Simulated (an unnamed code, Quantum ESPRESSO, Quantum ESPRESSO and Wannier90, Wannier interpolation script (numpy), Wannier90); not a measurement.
**ZnAg: spin Hall conductivity from Wannier functions**

Wanted: a Wannier model of ZnAg with spin–orbit coupling and its spin Hall conductivity.

Main program and level: Quantum ESPRESSO and Wannier90; PBE, plane waves, spinors with spin–orbit coupling; Wannier interpolation.

Report form: the programs' logs are mostly left out.

## Step 1: The structure

It takes space group Cm (No. 8, monoclinic). The conventional cell has a = 4.975 Å, b = 2.873 Å, c = 4.418 Å, α = 90.00°, β = 90.38°, γ = 90.00°. Nearest to Zn lie 6 Ag at 2.75 to 2.77 Å and 6 Zn at 2.87 Å. Nearest to Ag lie 6 Zn at 2.75 to 2.77 Å and 6 Ag at 2.87 Å. Farther neighbours are not listed.

The cell is taken from the Materials Project. The cell comes from a database of computed structures and need not be a phase that has been made.

## Step 2: SCF on spinors

Without spin–orbit coupling the spin Hall conductivity of a non-magnetic crystal vanishes, so the run uses two-component states. It also sets the energy scale for the windows of the Wannier step.

Input file scf.in:

```
&control
  calculation = 'scf', prefix = 'w', outdir = './tmp', pseudo_dir = './pseudo'
/
&system
  ibrav = 0, nat = 2, ntyp = 2
  ecutwfc = 57
  occupations = 'smearing', smearing = 'fd', degauss = 0.003675
  nbnd = 55
  noncolin = .true., lspinorb = .true.
/
&electrons
  conv_thr = 1e-09, mixing_beta = 0.4, mixing_mode = 'TF', electron_maxstep = 100
/
CELL_PARAMETERS angstrom
 2.48732606 -1.43633669 0.00000000
 2.48732606 1.43633669 0.00000000
 -0.02903794 0.00000000 4.41755164
ATOMIC_SPECIES
 Zn 1.0 Zn.upf
 Ag 1.0 Ag.upf
ATOMIC_POSITIONS crystal
 Zn 0.33332127 0.33332127 0.24999943
 Ag 0.66667473 0.66667473 0.75000157
K_POINTS automatic
 8 8 5 0 0 0
```

Started as:

```sh
$ OMP_NUM_THREADS=1 mpirun -n 2 pw.x -nk 2 -in scf.in > scf.out
```

Elapsed: 2.8 min, on 2 MPI ranks of Arm Neoverse V2, shared host; 5.5 min of CPU time.

This step gave:

```
Fermi energy : 16.98 eV
```

The run, held to time reversal, converged; its Fermi energy lies at 16.98 eV on this program's zero.

## Step 3: States along a path

A path that lies mostly off the mesh serves as the test of the interpolation.

Input file bands.in:

```
&control
  calculation = 'bands', prefix = 'w', outdir = './tmp', pseudo_dir = './pseudo', verbosity = 'low'
/
&system
  ibrav = 0, nat = 2, ntyp = 2
  ecutwfc = 57
  occupations = 'smearing', smearing = 'fd', degauss = 0.003675
  nbnd = 55
  noncolin = .true., lspinorb = .true.
/
&electrons
  conv_thr = 1e-09, mixing_beta = 0.4, mixing_mode = 'TF', electron_maxstep = 100, diago_full_acc = .true.
/
CELL_PARAMETERS angstrom
 2.48732606 -1.43633669 0.00000000
 2.48732606 1.43633669 0.00000000
 -0.02903794 0.00000000 4.41755164
ATOMIC_SPECIES
 Zn 1.0 Zn.upf
 Ag 1.0 Ag.upf
ATOMIC_POSITIONS crystal
 Zn 0.33332127 0.33332127 0.24999943
 Ag 0.66667473 0.66667473 0.75000157
K_POINTS crystal_b
6
 0.00000000 0.00000000 0.00000000 10
 -0.33336924 0.33336924 0.00000000 10
 -0.66663076 -0.33336924 -0.00000000 10
 -0.50000000 -0.50000000 -0.00000000 10
 0.00000000 0.00000000 0.00000000 10
 -0.50000000 -0.50000000 0.50000000 10
```

Started as:

```sh
$ OMP_NUM_THREADS=1 mpirun -n 2 pw.x -nk 2 -in bands.in > bands.out
```

Elapsed: 48 s, on 2 MPI ranks.

## Step 4: States on the Wannier mesh

This interface needs every point of a uniform mesh, without symmetry, and many empty states for the outer window.

Input file nscf.in:

```
&control
  calculation = 'nscf', prefix = 'w', outdir = './tmp', pseudo_dir = './pseudo', verbosity = 'low'
/
&system
  ibrav = 0, nat = 2, ntyp = 2
  ecutwfc = 57
  occupations = 'smearing', smearing = 'fd', degauss = 0.003675
  nbnd = 90
  noncolin = .true., lspinorb = .true.
  nosym = .true., noinv = .true.
/
&electrons
  conv_thr = 1e-09, mixing_beta = 0.4, mixing_mode = 'TF', electron_maxstep = 100, diago_full_acc = .true.
/
CELL_PARAMETERS angstrom
 2.48732606 -1.43633669 0.00000000
 2.48732606 1.43633669 0.00000000
 -0.02903794 0.00000000 4.41755164
ATOMIC_SPECIES
 Zn 1.0 Zn.upf
 Ag 1.0 Ag.upf
ATOMIC_POSITIONS crystal
 Zn 0.33332127 0.33332127 0.24999943
 Ag 0.66667473 0.66667473 0.75000157
K_POINTS crystal
108
 0.0000000000 0.0000000000 0.0000000000 0.00925926
 0.0000000000 0.0000000000 0.3333333333 0.00925926
 0.0000000000 0.0000000000 0.6666666667 0.00925926
 ... (the rest of the uniform mesh)
```

Started as:

```sh
$ OMP_NUM_THREADS=1 mpirun -n 2 pw.x -nk 2 -in nscf.in > nscf.out
```

Wall time 3.2 min (2 MPI ranks); 6.5 min of CPU time.

## Step 5: The interface to Wannier90

Overlaps between neighbouring points give spreads and the position operator; the spin matrices serve the spin current.

Input file pw2wan.in:

```
&inputpp
  outdir = './tmp', prefix = 'w', seedname = 'w'
  write_mmn = .true., write_amn = .true., write_spn = .true., spn_formatted = .true.
/
```

Started as:

```sh
$ OMP_NUM_THREADS=1 mpirun -n 2 pw2wannier90.x -in pw2wan.in > pw2wannier90.out
```

Run time: 54 s. Hardware: 2 MPI ranks.

## Step 6: Wannier90

The subspace is chosen for smoothness across the zone with the frozen states kept; with no localisation steps the functions are the projections of the trial orbitals on that subspace.

Input file w.win:

```
num_wann = 36
num_bands = 74
exclude_bands = 1-16
dis_win_max = 55.98
dis_froz_max = 19.98
dis_num_iter = 100
dis_conv_tol = 1e-7
dis_mix_ratio = 0.8
num_iter = 0
conv_tol = 1e-6
conv_window = 4
num_print_cycles = 50
guiding_centres = true
spinors = true
spn_formatted = true
write_u_matrices = true
begin projections
f=0.333321,0.333321,0.249999:s;p;d
f=0.666675,0.666675,0.750002:s;p;d
end projections
begin unit_cell_cart
ang
 2.48732606 -1.43633669 0.00000000
 2.48732606 1.43633669 0.00000000
 -0.02903794 0.00000000 4.41755164
end unit_cell_cart
begin atoms_frac
Zn 0.33332127 0.33332127 0.24999943
Ag 0.66667473 0.66667473 0.75000157
end atoms_frac
mp_grid = 6 6 3
begin kpoints
 0.0000000000 0.0000000000 0.0000000000
 0.0000000000 0.0000000000 0.3333333333
 0.0000000000 0.0000000000 0.6666666667
 ... (the rest of the uniform mesh)
end kpoints
```

Started as:

```sh
$ OMP_NUM_THREADS=1 mpirun -n 2 wannier90.x w > wannier90.out
```

Wannier90's subspace iteration was stopped at its cap, which is common practice; the check of the interpolation is the first test of the model.

Numbers from this step:

| Item | Value |
| --- | --- |
| gauge-invariant spread | 22.65 Å² |
| diagonal spread | 0.01116 Å² |
| off-diagonal spread | 18.30 Å² |
| total spread | 40.96 Å² |

## Step 7: Check of the interpolation

Before any sum the model is held against the path.

Input file w.win:

```
(the same file with)
geninterp = true
```

Started as:

```sh
$ OMP_NUM_THREADS=1 postw90.x w > geninterp.out
```

Wannier model against the run's bands. Electronic bands along the path, in eV, zero at the Fermi level; # counts the bands kept:

```
  point    #11    #12    #13    #14   #15   #16    #17    #18
      Γ  -4.09  -4.09  -1.53  -1.53  1.99  1.99  15.90  15.90
halfway  -3.94  -3.93   2.03   2.04  3.38  3.39   7.29   7.34
      C   0.11   0.14   0.55   0.59  0.78  0.82   8.96   9.20
halfway  -2.61  -2.61  -0.56  -0.56  5.69  5.69   6.00   6.00
     C2   0.11   0.14   0.55   0.59  0.78  0.82   8.96   9.20
halfway  -1.58  -1.58  -0.46  -0.44  5.40  5.43   6.53   6.55
     Y2  -2.60  -2.60  -0.56  -0.56  5.67  5.67   6.03   6.03
halfway  -4.23  -4.23   1.22   1.22  2.87  2.87   7.82   7.83
      Γ  -4.09  -4.09  -1.53  -1.53  1.99  1.99  15.90  15.90
halfway  -4.28  -4.23  -1.67  -1.67  7.21  7.24   9.05   9.08
     M2  -1.64  -1.64  -0.46  -0.46  1.00  1.00   3.76   3.76
```

The same for DFT:

| point | #11 | #12 | #13 | #14 | #15 | #16 | #17 | #18 |
| --- | --- | --- | --- | --- | --- | --- | --- | --- |
| Γ | -4.09 | -4.09 | -1.53 | -1.53 | 1.99 | 1.99 | 14.54 | 14.54 |
| C | 0.11 | 0.14 | 0.55 | 0.59 | 0.78 | 0.82 | 7.85 | 7.88 |
| C2 | 0.11 | 0.14 | 0.55 | 0.59 | 0.78 | 0.82 | 7.85 | 7.88 |
| Y2 | -2.60 | -2.60 | -0.56 | -0.56 | 5.20 | 5.20 | 5.55 | 5.55 |
| Γ | -4.09 | -4.09 | -1.53 | -1.53 | 1.99 | 1.99 | 14.54 | 14.54 |
| M2 | -1.71 | -1.71 | -0.42 | -0.42 | 1.01 | 1.01 | 3.21 | 3.21 |

Read from the output:

* miss along the path near the Fermi energy, r.m.s.: 0.0682 eV
* miss along the path near the Fermi energy, largest: 0.1684 eV

## Step 8: Sums over the zone

Now the model is summed over the zone. Several meshes show the convergence; the finer ones use the symmetry of the state to skip equivalent points.

A script takes Wannier90's subspace and gauge as they are, with no iterations of its own, and reads the exact spin matrices. Pairs of states closer than 0.02 eV are damped in the spin and orbital sums (the key broadening serves the optics alone). Meshes are rounded to multiples of the Wannier mesh, and the results are averaged over the point group, which imposes its zeros and equalities. 

Input file berry.in:

```
seed = w
model = wannier90
reduce_mesh = true
fermi_energy = 16.97962
temperature = 300
threads = 2
electrons = 23
meshes = 12 12 6  30 30 15  42 42 21
outer_window = 7.22 55.98
frozen_window = 7.22 19.98
broadening = 0.2
plane = -0.5 -0.0 -0.5  1 0 0  0 0 1
plane_points = 61
node_window = 0.2
node_mesh = 14
```

Started as:

```sh
$ python berry.py berry.in
```

Wall time 35 s (2 threads); peak memory 0.5 GiB.

The model misses the run's bands near the Fermi energy by more than 50 meV r.m.s. or 400 meV, so its sums are not taken as properties.

Read from the output:

- least singular value of the projections: 0.2319
- miss along the path near the Fermi energy, r.m.s.: 0.0682 eV
- miss along the path near the Fermi energy, largest: 0.1684 eV

## Step 9: Spin Hall conductivity by postw90

postw90 gives one component by its own formula, as a check of size and sign.

Input file w.win:

```
(the same file with)
berry = true
berry_task = shc
shc_method = qiao
berry_kmesh = 18 18 9
shc_alpha = 2
shc_beta = 3
shc_gamma = 1
kubo_adpt_smr = false
kubo_smr_fixed_en_width = 0.05
fermi_energy_min = 15.9796
fermi_energy_max = 17.9796
fermi_energy_step = 0.1
```

Started as:

```sh
$ OMP_NUM_THREADS=1 mpirun -n 2 postw90.x w > shc.out
```

T = 0 K, mesh [18, 18, 9]. Table of spin Hall conductivity, x:yz by shift of the Fermi energy, zero at the Fermi energy typed for the model:

```csv
shift of the Fermi energy (eV),"spin Hall conductivity, x:yz ((hbar/e) S/cm)"
-1.000,36.5
-0.900,108
-0.800,43.1
-0.700,32.8
-0.600,27.3
-0.500,26.2
-0.400,74.4
-0.300,62.4
-0.200,-109
-0.100,42.1
0.000,24.8
0.100,-19.9
0.200,31.8
0.300,21
0.400,-3.4
0.500,14.8
0.600,189
0.700,-33.6
0.800,14.8
0.900,8.4
1.000,24
```

The scan is centred on the Fermi energy typed for the model. At zero temperature and on this coarse mesh it is a rough check.

## Step 10: What came out

- Hall conductivities: none obtained

In words: No Hall value is taken from this chain: the model missed its limits, as told above.

[Logs and program files are shortened in this print: banners, set-up blocks, solver, clock and traceback lines can be left out without a mark of their own.]

[Logs are printed without paths, hosts, clocks, repeated set-up lines and the standing remarks that a program may print on its own settings, such as how far it seeks lower states.]

[Hosts, paths, dates, database ids (printed as entryN), source tags and the programs' standing remarks are cut or masked in the printed files.]

[Where a cell is said to come from a database of computed structures, the database is the Materials Project.]

[Lattice constants of own cells that a recipe calls measured were typed without a cited source.]

[This study's Quantum ESPRESSO runs used version 7.5.]
